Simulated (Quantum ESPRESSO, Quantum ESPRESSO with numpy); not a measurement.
## Ca2Pb: |S| of electrons against n = N_ionised, fitted and tested on a withheld row

System: Ca2Pb, 2 Ca and 1 Pb in the cell, space group Fm-3m. Cell as run: a = 5.323, b = 5.323, c = 5.323 Å, angles 60.0, 60.0, 60.0°, 3 atoms. From the study “Ca2Pb: polar coupling, polarons and model mobilities”.

Method: DFT PBEsol, scalar-relativistic, plane waves, PseudoDojo stringent norm-conserving pseudopotentials (Quantum ESPRESSO 7.5). Settings shared by all rows: cutoff 88 Ry, fixed occupations. The relaxation-time mobilities include in-scattering, computed again from the inputs after a first pass without it. The continuum model cannot tell whether a carrier traps itself on a few atoms, as holes do in many halides and oxides. Two models stand side by side: the polaron model dresses the carrier and counts polar modes alone, while the relaxation-time model keeps the bare mass and adds acoustic and impurity scattering, so their mobilities need not agree. Hellwarth's formula also reads low where kT is well under the phonon energy, by about 3kT/2ħω. These are closed-form models on parabolic, isotropic bands, good for trends.

Parabolic valleys; elastic rates added, polar scattering with in-scattering (Rode's ladder).

Results; the value marked ? is withheld:

| n = N_ionised (cm⁻³) | \|S\| of electrons (μV/K) |
| --- | --- |
| 1.000e15 | 1067 |
| 1.000e16 | 870 |
| 1.000e17 | ? |
| 1.000e18 | 489 |
| 1.000e19 | 302 |
| 1.000e20 | 126 |

Q: Choose a law, fit it, and give the withheld |S| of electrons (n = N_ionised = 1.000e17 cm⁻³).

**Law.** For a non-degenerate semiconductor the Seebeck coefficient moves by (k/e) ln 10 = 198 μV/K for each decade of carriers, a straight line in log10 n. Only rows with |S| over 200 μV/K (a picked bound, near the onset of degeneracy) and past any maximum of |S| are used. In symbols, S = c0 + c1 log10 n, with |S| of electrons in μV/K.

**Fit.** Least squares on 4 rows: the means are 17 for log10 n and 682 for the value; the sums about the means are Sxx = 10 and Sxy = -1911. So c1 = Sxy/Sxx = -191.1 and c0 = 682 − c1 × 17 = 3930.7.

| n = N_ionised (cm⁻³) | log10 n | computed | fit | computed − fit |
| --- | --- | --- | --- | --- |
| 1.000e15 | 15 | 1067 | 1064.2 | 2.8 |
| 1.000e16 | 16 | 870 | 873.1 | -3.1 |
| 1.000e18 | 18 | 489 | 490.9 | -1.9 |
| 1.000e19 | 19 | 302 | 299.8 | 2.2 |

The slope is -191 μV/K a decade, 96 % of the non-degenerate 198.

**Prediction.** At n = N_ionised = 1.000e17 cm⁻³, log10 n = 17, so the law predicts 682.0 μV/K. The computed value is 676 μV/K, 6.0 below the prediction (0.9 % of it). The row lies between fitted rows, so this is an interpolation. The miss is 2.4 times the rms residual of the fit, 2.5.

Wall times in the study that this comes from, which may hold more runs than are used here (PBEsol, Ca2Pb, 3 atoms, cutoff 88 Ry), on shared hosts:

| program | run | k-mesh | dense mesh | hardware | runs | wall time |
| --- | --- | --- | --- | --- | --- | --- |
| Quantum ESPRESSO's pw.x | SCF | 4×4×4 | – | 4 MPI ranks of Arm Neoverse V2 | 5 | 7.1 to 15 s each |
| Quantum ESPRESSO's pw.x | cell relaxation | 6×6×6 | – | 4 MPI ranks of Arm Neoverse V2 | 1 | 91 s |
| Quantum ESPRESSO's pw.x | SCF | 6×6×6 | – | 4 MPI ranks of Arm Neoverse V2 | 1 | 17 s |
| Quantum ESPRESSO's pw.x | states at fixed density | 14×14×14 | 14×14×14 | 4 MPI ranks of Arm Neoverse V2 | 1 | 81 s |
| Quantum ESPRESSO's pw.x | bands at fixed density | – | – | 4 MPI ranks of Arm Neoverse V2 | 10 | 6.2 s to 2.6 min each |
| Quantum ESPRESSO's pw.x | relaxation of atoms | 4×4×4 | – | 4 MPI ranks of Arm Neoverse V2 | 2 | 80 to 81 s each |
| Quantum ESPRESSO's ph.x | phonons by linear response | 6×6×6 | – | 4 MPI ranks of Arm Neoverse V2 | 1 | 10 min |
| Quantum ESPRESSO's dynmat.x | zone-centre modes, IR and Raman | 6×6×6 | – | 1 thread of Arm Neoverse V2 | 2 | 0.47 s each |

Each time is that of one step. Some steps read the files of earlier runs, which need not all be listed here.

[Hosts, paths, dates, database ids (printed as entryN), source tags and the programs' standing remarks are cut or masked in the printed files.]
